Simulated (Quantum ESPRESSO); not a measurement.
# Magnetic state of MnCO3 from several starts

A self-consistent run ends on one state, which hangs on the start. Several orders of MnCO3 are started in Quantum ESPRESSO and their energies compared.

Calculated with Quantum ESPRESSO 7.5; LDA with U = 4 eV on Mn d (ortho-atomic projectors); plane waves with GBRV 1.5 LDA potentials, no spin-orbit coupling.

### 1. Starting point

Symmetry: R3c, No. 161, trigonal system. The conventional cell has a = 4.778 Å, b = 4.778 Å, c = 15.508 Å, α = 90.00°, β = 90.00°, γ = 120.00°. Mn has 6 O at 2.18 to 2.19 Å nearest. Nearest to C lie 3 O at 1.29 Å. Nearest to O lie 1 C at 1.29 Å and 2 Mn at 2.18 to 2.19 Å. Farther neighbours and most contacts between anions are not listed.

As a file:

```cif
data_structure
_symmetry_space_group_name_H-M 'P 1'
_symmetry_Int_Tables_number 1
_cell_length_a 5.8591
_cell_length_b 5.8591
_cell_length_c 5.8591
_cell_angle_alpha 48.124
_cell_angle_beta 48.124
_cell_angle_gamma 48.124
_cell_volume 102.19
loop_
_atom_site_label
_atom_site_type_symbol
_atom_site_fract_x
_atom_site_fract_y
_atom_site_fract_z
_atom_site_occupancy
Mn1 Mn 0.98988 0.98988 0.98988 1
Mn2 Mn 0.48988 0.48988 0.48988 1
C3 C 0.74032 0.74032 0.74032 1
C4 C 0.24032 0.24032 0.24032 1
O5 O 0.24104 0.51014 0.96950 1
O6 O 0.96950 0.24104 0.51014 1
O7 O 0.51014 0.96950 0.24104 1
O8 O 0.46950 0.01014 0.74104 1
O9 O 0.01014 0.74104 0.46950 1
O10 O 0.74104 0.46950 0.01014 1
```

The cell comes from Materials Project 2023-11-01, a database of computed structures, and need not be the stable phase.

### 2. Run 1, typed as ferro ++

The signs are those of the starting moments on the seeded atoms, the atoms that are given a moment.

pw.in

```
&CONTROL
  calculation = 'scf'
  prefix = 'pwscf'
  outdir = './tmp'
  pseudo_dir = './pseudo'
  disk_io = 'nowf'
/
&SYSTEM
  ibrav = 0
  celldm(1) = 8
  nat = 10
  ntyp = 3
  ecutwfc = 40
  ecutrho = 280
  nbnd = 55
  occupations = 'smearing'
  smearing = 'fd'
  degauss = 0.00367493
  nspin = 2
  starting_magnetization(1) = 0.3
  starting_magnetization(2) = 0
  starting_magnetization(3) = 0
/
&ELECTRONS
  conv_thr = 2d-08
  electron_maxstep = 150
  mixing_beta = 0.3
/
ATOMIC_SPECIES
Mn     54.9380 mn_lda_v1.5.uspp.F.UPF
C      12.0110 c_lda_v1.2.uspp.F.UPF
O      15.9990 o_lda_v1.2.uspp.F.UPF
CELL_PARAMETERS alat
   0.5642953246049    0.3257960575594    1.2210413062477
  -0.5642953246049    0.3257960575594    1.2210413062477
   0.0000000000000   -0.6515921151189    1.2210413062477
ATOMIC_POSITIONS crystal
Mn      0.9898762800    0.9898762800    0.9898762800
Mn      0.4898762800    0.4898762800    0.4898762800
C       0.7403212100    0.7403212100    0.7403212100
C       0.2403212100    0.2403212100    0.2403212100
O       0.2410439500    0.5101445800    0.9694996900
O       0.9694996900    0.2410439500    0.5101445800
O       0.5101445800    0.9694996900    0.2410439500
O       0.4694996900    0.0101445800    0.7410439500
O       0.0101445800    0.7410439500    0.4694996900
O       0.7410439500    0.4694996900    0.0101445800
K_POINTS automatic
6 6 6 0 0 0
HUBBARD {ortho-atomic}
U Mn-3d 4.0000
```

The run is started by

```
$ OMP_NUM_THREADS=1 mpirun -n 4 pw.x -nk 4 -in pw.in > pw.out
```

Output:

```text
Program PWSCF v.7.5 starts

     Message from routine setup:
     using ibrav=0 with symmetry is DISCOURAGED, use correct ibrav instead

     K-points division:     npool     =       4
     Subspace diagonalization in iterative solution of the eigenvalue problem:

     G-vector sticks info
     --------------------
     sticks:   dense  smooth     PW     G-vecs:    dense   smooth      PW
     Sum        2029    1159    361                54509    23535    4017

     Using Slab Decomposition

     bravais-lattice index     =            0
     lattice parameter (alat)  =       8.0000  a.u.
     unit-cell volume          =     689.6105 (a.u.)^3
     number of atoms/cell      =           10
     number of atomic types    =            3
     number of electrons       =        74.00
     number of Kohn-Sham states=           55
     kinetic-energy cutoff     =      40.0000  Ry
     charge density cutoff     =     280.0000  Ry
     scf convergence threshold =      2.0E-08
     mixing beta               =       0.3000
     number of iterations used =            8  plain     mixing
     Exchange-correlation= SLA  PZ   NOGX NOGC
                           (   1   1   0   0   0   0   0)
     Hubbard projectors: ortho-atomic
     Hubbard parameters of DFT+U (Dudarev formulation) in eV:
     U(Mn-3d) =  4.0000

     Internal variables: lda_plus_u =T, lda_plus_u_kind = 0

     Internal variables: orbital_resolved =F, hub_pot_fix =F, apply_U = F

     celldm(1)=   8.000000  celldm(2)=   0.000000  celldm(3)=   0.000000
     celldm(4)=   0.000000  celldm(5)=   0.000000  celldm(6)=   0.000000

     crystal axes: (cart. coord. in units of alat)
               a(1) = (   0.564295   0.325796   1.221041 )
               a(2) = (  -0.564295   0.325796   1.221041 )
               a(3) = (   0.000000  -0.651592   1.221041 )

     reciprocal axes: (cart. coord. in units 2 pi/alat)
               b(1) = (  0.886061  0.511567  0.272991 )
               b(2) = ( -0.886061  0.511567  0.272991 )
               b(3) = (  0.000000 -1.023135  0.272991 )

     PseudoPot. # 1 for Mn read from file:
     mn_lda_v1.5.uspp.F.UPF
     Pseudo is Ultrasoft + core correction, Zval = 15.0
     Generated by new atomic code, or converted to UPF format
     Using radial grid of  859 points,  6 beta functions with:
                l(1) =   0
                l(2) =   0
                l(3) =   1
                l(4) =   1
                l(5) =   2
                l(6) =   2
     Q(r) pseudized with  8 coefficients,  rinner =    0.950   0.950   0.950
                                                       0.950   0.950

     PseudoPot. # 2 for C  read from file:
     c_lda_v1.2.uspp.F.UPF
     Pseudo is Ultrasoft + core correction, Zval =  4.0
     Generated by new atomic code, or converted to UPF format
     Using radial grid of  721 points,  4 beta functions with:
                l(1) =   0
                l(2) =   0
                l(3) =   1
                l(4) =   1
     Q(r) pseudized with  8 coefficients,  rinner =    1.100   1.100   1.100

     PseudoPot. # 3 for O  read from file:
     o_lda_v1.2.uspp.F.UPF
     Pseudo is Ultrasoft + core correction, Zval =  6.0
     Generated by new atomic code, or converted to UPF format
     Using radial grid of  737 points,  5 beta functions with:
                l(1) =   0
                l(2) =   0
                l(3) =   1
                l(4) =   1
                l(5) =   2
     Q(r) pseudized with  8 coefficients,  rinner =    0.900   0.900   0.900
                                                       0.900   0.900

     atomic species   valence    mass     pseudopotential
     Mn               15.00    54.93800     Mn( 1.00)
     C                 4.00    12.01100     C ( 1.00)
     O                 6.00    15.99900     O ( 1.00)

     Starting magnetic structure
     atomic species   magnetization
     Mn              0.300
     C               0.000
     O               0.000

      6 Sym. Ops. (no inversion) found ( 3 have fractional translation)

   Cartesian axes

     site n.     atom                  positions (alat units)
         1        Mn     tau(   1) = (  -0.0000000  -0.0000000   3.6260395  )
         2        Mn     tau(   2) = (   0.0000000  -0.0000000   1.7944775  )
         3        C      tau(   3) = (  -0.0000000  -0.0000000   2.7118883  )
         4        C      tau(   4) = (  -0.0000000  -0.0000000   0.8803264  )
         5        O      tau(   5) = (  -0.1518522  -0.3869841   2.1010314  )
         6        O      tau(   6) = (   0.4110642   0.0619842   2.1010314  )
         7        O      tau(   7) = (  -0.2592119   0.3249999   2.1010314  )
         8        O      tau(   8) = (   0.2592119  -0.3265922   1.4905107  )
         9        O      tau(   9) = (  -0.4124431  -0.0611880   1.4905107  )
        10        O      tau(  10) = (   0.1532312   0.3877802   1.4905107  )

     number of k points=    32  Fermi-Dirac smearing, width (Ry)=  0.0037
                       cart. coord. in units 2pi/alat
        k(    1) = (   0.0000000   0.0000000   0.0000000), wk =   0.0046296
        k(    2) = (   0.0000000  -0.1705225   0.0454985), wk =   0.0277778
        k(    3) = (   0.0000000  -0.3410450   0.0909970), wk =   0.0277778
        k(    4) = (   0.0000000   0.5115675  -0.1364955), wk =   0.0138889
        k(    5) = (  -0.1476768  -0.0852612   0.0909970), wk =   0.0277778
        [... 27 further k-points ...]

     Dense  grid:    54509 G-vectors     FFT dimensions: (  60,  60,  60)

     Smooth grid:    23535 G-vectors     FFT dimensions: (  48,  48,  48)

     Check: negative core charge=   -0.000031
     Generating pointlists ...
     new r_m :   0.2128 (alat units)  1.7028 (a.u.) for type    1
     new r_m :   0.1258 (alat units)  1.0068 (a.u.) for type    2
     new r_m :   0.1258 (alat units)  1.0068 (a.u.) for type    3

     Initial potential from superposition of free atoms

     starting charge      72.9998, renormalised to      74.0000

     STARTING HUBBARD OCCUPATIONS:

     =================== HUBBARD OCCUPATIONS ===================
     ------------------------ ATOM    1 ------------------------
     Tr[ns(  1)] (up, down, total) =   5.00000  0.00000  5.00000
     Atomic magnetic moment for atom   1 =   5.00000
     [... lines left out ...]
     ------------------------ ATOM    2 ------------------------
     Tr[ns(  2)] (up, down, total) =   5.00000  0.00000  5.00000
     Atomic magnetic moment for atom   2 =   5.00000
     [... lines left out ...]
     Number of occupied Hubbard levels =   10.0000

     Atomic wfc used for Hubbard projectors are orthogonalized

     Starting wfcs are   58 randomized atomic wfcs

     Self-consistent Calculation

     iteration #  1     ecut=    40.00 Ry     beta= 0.30
     Davidson diagonalization with overlap
     ethr =  1.00E-02,  avg # of iterations =  4.8

     =================== HUBBARD OCCUPATIONS ===================
     ------------------------ ATOM    1 ------------------------
     Tr[ns(  1)] (up, down, total) =   4.95549  0.13538  5.09087
     Atomic magnetic moment for atom   1 =   4.82011
     [... lines left out ...]
     ------------------------ ATOM    2 ------------------------
     Tr[ns(  2)] (up, down, total) =   4.95549  0.13538  5.09087
     Atomic magnetic moment for atom   2 =   4.82011
     [... lines left out ...]
     Number of occupied Hubbard levels =   10.1817

     total energy              =    -639.00516218 Ry
     estimated scf accuracy    <       1.21977278 Ry

     total magnetization       =    10.00 Bohr mag/cell
     absolute magnetization    =    10.00 Bohr mag/cell

     iteration #  2     ecut=    40.00 Ry     beta= 0.30
     Davidson diagonalization with overlap
     ethr =  1.65E-03,  avg # of iterations =  2.2

     total energy              =    -639.16497171 Ry
     estimated scf accuracy    <       0.09964244 Ry

     total magnetization       =    10.00 Bohr mag/cell
     absolute magnetization    =    10.00 Bohr mag/cell

     iteration #  3     ecut=    40.00 Ry     beta= 0.30
     Davidson diagonalization with overlap
     ethr =  1.35E-04,  avg # of iterations =  7.9

     total energy              =    -639.17209513 Ry
     estimated scf accuracy    <       0.03407580 Ry

     total magnetization       =    10.00 Bohr mag/cell
     absolute magnetization    =    10.00 Bohr mag/cell

     [... further iterations left out ...]

     iteration #  7     ecut=    40.00 Ry     beta= 0.30
     Davidson diagonalization with overlap
     ethr =  5.37E-08,  avg # of iterations =  2.0

     negative rho (up, down):  0.000E+00 4.343E-04

     total energy              =    -639.17393728 Ry
     estimated scf accuracy    <       0.00000579 Ry

     total magnetization       =    10.00 Bohr mag/cell
     absolute magnetization    =    10.00 Bohr mag/cell

     iteration #  8     ecut=    40.00 Ry     beta= 0.30
     Davidson diagonalization with overlap
     ethr =  7.82E-09,  avg # of iterations =  2.0

     negative rho (up, down):  0.000E+00 4.340E-04

     total energy              =    -639.17393782 Ry
     estimated scf accuracy    <       0.00000072 Ry

     total magnetization       =    10.00 Bohr mag/cell
     absolute magnetization    =    10.00 Bohr mag/cell

     iteration #  9     ecut=    40.00 Ry     beta= 0.30
     Davidson diagonalization with overlap
     ethr =  9.73E-10,  avg # of iterations =  2.0

     negative rho (up, down):  0.000E+00 4.358E-04

     total energy              =    -639.17393803 Ry
     estimated scf accuracy    <       0.00000012 Ry

     total magnetization       =    10.00 Bohr mag/cell
     absolute magnetization    =    10.00 Bohr mag/cell

     iteration # 10     ecut=    40.00 Ry     beta= 0.30
     Davidson diagonalization with overlap
     ethr =  1.58E-10,  avg # of iterations =  2.0

     negative rho (up, down):  0.000E+00 4.347E-04

     Magnetic moment per site  (integrated on atomic sphere of radius R)
     atom   1 (R=0.213)  charge= 12.4736  magn=  4.2566
     atom   2 (R=0.213)  charge= 12.4736  magn=  4.2566
     atom   3 (R=0.126)  charge=  1.3123  magn=  0.0152
     atom   4 (R=0.126)  charge=  1.3123  magn=  0.0152
     atom   5 (R=0.126)  charge=  3.3189  magn=  0.0318
     atom   6 (R=0.126)  charge=  3.3189  magn=  0.0318
     atom   7 (R=0.126)  charge=  3.3189  magn=  0.0318
     atom   8 (R=0.126)  charge=  3.3189  magn=  0.0318
     atom   9 (R=0.126)  charge=  3.3189  magn=  0.0318
     atom  10 (R=0.126)  charge=  3.3189  magn=  0.0318

     End of self-consistent calculation

     =================== HUBBARD OCCUPATIONS ===================
     ------------------------ ATOM    1 ------------------------
     Tr[ns(  1)] (up, down, total) =   4.97528  0.22244  5.19772
     Atomic magnetic moment for atom   1 =   4.75284
     [... lines left out ...]
     ------------------------ ATOM    2 ------------------------
     Tr[ns(  2)] (up, down, total) =   4.97528  0.22244  5.19772
     Atomic magnetic moment for atom   2 =   4.75284
     [... lines left out ...]
     Number of occupied Hubbard levels =   10.3954

     [... lines left out ...]
     the Fermi energy is     8.7997 ev

!    total energy              =    -639.17393808 Ry
     estimated scf accuracy    <          8.0E-09 Ry
     smearing contrib. (-TS)   =      -0.00000000 Ry
     internal energy E=F+TS    =    -639.17393808 Ry

     The total energy is F=E-TS. E is the sum of the following terms:
     one-electron contribution =    -326.84596955 Ry
     hartree contribution      =     198.08219244 Ry
     xc contribution           =    -103.27776484 Ry
     ewald contribution        =    -407.20049276 Ry
     Hubbard energy            =       0.06809664 Ry

     total magnetization       =    10.00 Bohr mag/cell
     absolute magnetization    =    10.00 Bohr mag/cell

     convergence has been achieved in  10 iterations

=------------------------------------------------------------------------------=
   JOB DONE.
=------------------------------------------------------------------------------=
```

The job ended after 84 s (4 MPI ranks of Arm Neoverse V1, shared host; peak memory 0.66 GiB).

Spin moment in the atom's sphere by atom:

| atom | spin moment in the atom's sphere (μB) |
| --- | --- |
| Mn1 | 4.26 |
| Mn2 | 4.26 |
| C3 | 0.02 |
| C4 | 0.02 |
| O5 | 0.03 |
| O6 | 0.03 |
| O7 | 0.03 |
| O8 | 0.03 |
| O9 | 0.03 |
| O10 | 0.03 |

Numbers from this step:

```
smearing term TS       : 1.84e-14 eV
magnetization          : 10 μB
absolute magnetization : 10 μB
final state            : ferromagnetic
```

[end of part 1 of 2]

[Logs and program files are shortened in this print: banners, set-up blocks, solver, clock and traceback lines can be left out without a mark of their own.]

[Logs are printed without paths, hosts, clocks, repeated set-up lines and the standing remarks that a program may print on its own settings, such as how far it seeks lower states.]

[Hosts, paths, dates, database ids (printed as entryN), source tags and the programs' standing remarks are cut or masked in the printed files.]

[Where a cell is said to come from a database of computed structures, the database is the Materials Project.]
